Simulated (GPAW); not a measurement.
# Bands by layer and vacuum level of bilayer AB-type graphene

Aim: the bands that angle-resolved photoemission would see on bilayer AB-type graphene, and the vacuum level.

From the literature, measured:
- Band energy, splitting of the two pi bands at M, lower two branches (uncovered regions): 0.38 eV (ARPES; bilayer graphene on SiC half covered by 1H-TaSe2; 10 K; Lower two branches in a spectrum showing two sets of pi bands; assigned by comparison with as-grown graphene; doped by SiC substrate). “Controlling structure and interfacial interaction of monolayer TaSe2 on bilayer graphene”, 2024, pmc:11018566.
- Core-level shift, C 1s shift of bilayer relative to monolayer: -160 meV (synchrotron scanning photoelectron microscopy; exfoliated bilayer against CVD monolayer, both suspended; Difference of binding energies from different spots; lay 1L value has 0.05 eV uncertainty). “Intrinsic core level photoemission of suspended graphene”, 2018, arxiv:1807.11870.
- Work function, 2 ML region (tentatively 3x3-like interface): 4.42 eV (threshold X-PEEM, erfc fit, Schottky corrected; furnace (CCS) grown on 6H-SiC(000-1), 2 ML region; local region on SiC; value depends on interface chemical state and charge transfer; interface assignment tentative; Schottky-corrected threshold). “Microscopic correlation between chemical and electronic states in epitaxial graphene on SiC(000-1)”, 2011, arxiv:1104.1359.

Program: GPAW 26.7.0. Level of theory: DFT, LDA, PAW datasets of GPAW, plane waves, scalar-relativistic. Results are calculated unless marked as measured.

Most raw output is cut from this account.

**1. Starting point**

It takes space group R-3m (No. 166, trigonal). The conventional cell has a = 2.460 Å, b = 2.460 Å, c = 53.500 Å, α = 90.00°, β = 90.00°, γ = 120.00°. Nearest to C lie 3 C at 1.42 Å. C has 3 C at 1.42 Å nearest.

Coordinates:

```cif
data_structure
_symmetry_space_group_name_H-M 'P 1'
_symmetry_Int_Tables_number 1
_cell_length_a 17.8898
_cell_length_b 17.8898
_cell_length_c 17.8898
_cell_angle_alpha 7.885
_cell_angle_beta 7.885
_cell_angle_gamma 7.885
_cell_volume 93.46
loop_
_atom_site_label
_atom_site_type_symbol
_atom_site_fract_x
_atom_site_fract_y
_atom_site_fract_z
_atom_site_occupancy
C1 C 0.63500 0.63500 0.63500 1
C2 C 0.36500 0.36500 0.36500 1
C3 C 0.96900 0.96900 0.96900 1
C4 C 0.03100 0.03100 0.03100 1
C5 C 0.90600 0.90600 0.90600 1
C6 C 0.09400 0.09400 0.09400 1
C7 C 0.76100 0.76100 0.76100 1
C8 C 0.23900 0.23900 0.23900 1
```

**2. The crystal that the slab is cut from**

The crystal itself, as given and without relaxation, is the reference for what the surface changes.

Input file run.py:

```python
import json
import numpy as np
from ase import Atoms
from ase.parallel import paropen
from gpaw import GPAW, PW, FermiDirac, Mixer, MixerDif, setup_paths

atoms = Atoms(['C', 'C', 'C', 'C', 'C', 'C', 'C', 'C'],
              cell=[[1.23, 0.710141, 17.833333], [-1.23, 0.710141, 17.833333], [0.0, -1.420282, 17.833333]],
              scaled_positions=[[0.635, 0.635, 0.635], [0.365, 0.365, 0.365], [0.969, 0.969, 0.969], [0.031, 0.031, 0.031], [0.906, 0.906, 0.906], [0.094, 0.094, 0.094], [0.761, 0.761, 0.761], [0.239, 0.239, 0.239]],
              pbc=(True, True, True))
params = dict(mode=PW(500),
              xc='LDA',
              kpts={'size': (18, 18, 18), 'gamma': True},
              occupations=FermiDirac(0.05),
              nbands=-12,
              maxiter=200,
              txt='gs.txt')
atoms.calc = calc = GPAW(**params)
atoms.get_potential_energy()
ef = calc.get_fermi_level()
nk, ns = len(calc.get_ibz_k_points()), calc.get_number_of_spins()
out = dict(free=atoms.get_potential_energy(force_consistent=True), ef=ef, nel=calc.get_number_of_electrons(), cell=atoms.cell[:], frac=atoms.get_scaled_positions(wrap=False),
           eig=[[calc.get_eigenvalues(k, s) for k in range(nk)] for s in range(ns)], forces=atoms.get_forces(apply_constraint=False))
out['site_potential'] = calc.get_atomic_electrostatic_potentials()
dense = calc.fixed_density(kpts={'size': (22, 22, 22), 'gamma': True}, txt='dos.txt')
out['eig_dense'] = [[dense.get_eigenvalues(k, s) for k in range(len(dense.get_ibz_k_points()))] for s in range(ns)]
dos = dense.dos(shift_fermi_level=False)
e = ef + np.arange(-30, 12, 0.05)
out['e'], out['dos'] = e - ef, dos.raw_dos(e, width=0.1)
with paropen('out.json', 'w') as f:
    json.dump(out, f, default=lambda a: a.tolist())
```

Command:

```console
> OMP_NUM_THREADS=1 mpirun -n 4 gpaw python run.py > run.log
```

The job ended after 15 min (4 MPI ranks of Arm Neoverse V1, shared host).

The run was cut off at its time limit.

**3. Relaxation**

System of this step: C. The cell holds 4 atoms: 4 C. Its edges and angles: a = 2.460 Å, b = 2.460 Å, c = 18.388 Å, α = 90.0°, β = 90.0°, γ = 120.0°. It derives from C. How the cell was made: sheets cut from a layered crystal; 2 sheets. Regions: L1, 2 atoms (2 C); L2, 2 atoms (2 C). Vacuum lies along c.

Levels and vacuum steps follow bond lengths, so the atoms are relaxed first.

Input file run.py:

```python
import json
import numpy as np
from ase import Atoms
from ase.parallel import paropen
from gpaw import GPAW, PW, FermiDirac, Mixer, MixerDif, setup_paths
from ase.constraints import FixAtoms
from ase.optimize import BFGS

atoms = Atoms(['C', 'C', 'C', 'C'],
              cell=[[2.46, 0.0, 0.0], [-1.23, 2.130422, 0.0], [0.0, 0.0, 18.388333]],
              scaled_positions=[[0.666667, 0.333333, 0.592133], [0.0, 0.0, 0.591163], [0.333333, 0.666667, 0.409807], [0.0, 0.0, 0.407867]],
              pbc=(True, True, True))
params = dict(mode=PW(500),
              xc='LDA',
              kpts={'size': (18, 18, 1), 'gamma': True},
              occupations=FermiDirac(0.05),
              nbands=-8,
              maxiter=200,
              txt='gs.txt',
              mixer=Mixer(0.05, 8, 80))
atoms.calc = calc = GPAW(**params)
opt = BFGS(atoms, trajectory='relax.traj', logfile='relax.log')
done = opt.run(fmax=0.03, steps=45)
atoms.get_potential_energy()
ef = calc.get_fermi_level()
nk, ns = len(calc.get_ibz_k_points()), calc.get_number_of_spins()
out = dict(free=atoms.get_potential_energy(force_consistent=True), ef=ef, nel=calc.get_number_of_electrons(), cell=atoms.cell[:], frac=atoms.get_scaled_positions(wrap=False),
           eig=[[calc.get_eigenvalues(k, s) for k in range(nk)] for s in range(ns)], forces=atoms.get_forces(apply_constraint=False), done=bool(done))
out['v'] = calc.get_electrostatic_potential().mean(axis=(0, 1))
with paropen('out.json', 'w') as f:
    json.dump(out, f, default=lambda a: a.tolist())
```

It took 64 s on 4 MPI ranks; 4.3 min of CPU time.

The steps of the relaxation:

```csv
step,energy less that of the first step (eV),largest force (eV/Å)
1,0.0000,0.6440
2,-0.0107,0.3218
3,-0.0142,0.0081
```

The atoms that moved most (Å):

```csv
atom,dx,dy,dz,length
C4,0.000,0.000,0.018,0.018
C3,0.000,0.000,-0.018,0.018
C1,0.000,0.000,-0.009,0.009
C2,0.000,0.000,0.008,0.008
```

The relaxed structure:

```xyz
4
Lattice="2.4600 0.0000 0.0000 -1.2300 2.1304 0.0000 0.0000 0.0000 18.3883" Properties=species:S:1:pos:R:3
C     1.2300    0.7101   10.8795
C     0.0000    0.0000   10.8789
C     0.0000    1.4203    7.5180
C     0.0000    0.0000    7.5182
```

Numbers from this step:

```yaml
free_energy: -40.41 eV
fermi_energy: -0.7224 eV
work_function_upper_face: 4.564 eV
work_function_lower_face: 4.564 eV
```

The relaxation ends 3.6 meV an atom lower, with a reported largest force of 0.0081 eV/Å.

(Continued in part 2 of 2.)

[Logs are printed without paths, hosts, clocks, repeated set-up lines and the standing remarks that a program may print on its own settings, such as how far it seeks lower states.]

[Hosts, paths, dates, database ids (printed as entryN), source tags and the programs' standing remarks are cut or masked in the printed files.]

[Maps of the electrostatic potential energy from the unnamed code leave out the sawtooth potential of an applied field or a dipole correction, so their vacuum need not be flat; work functions include it.]
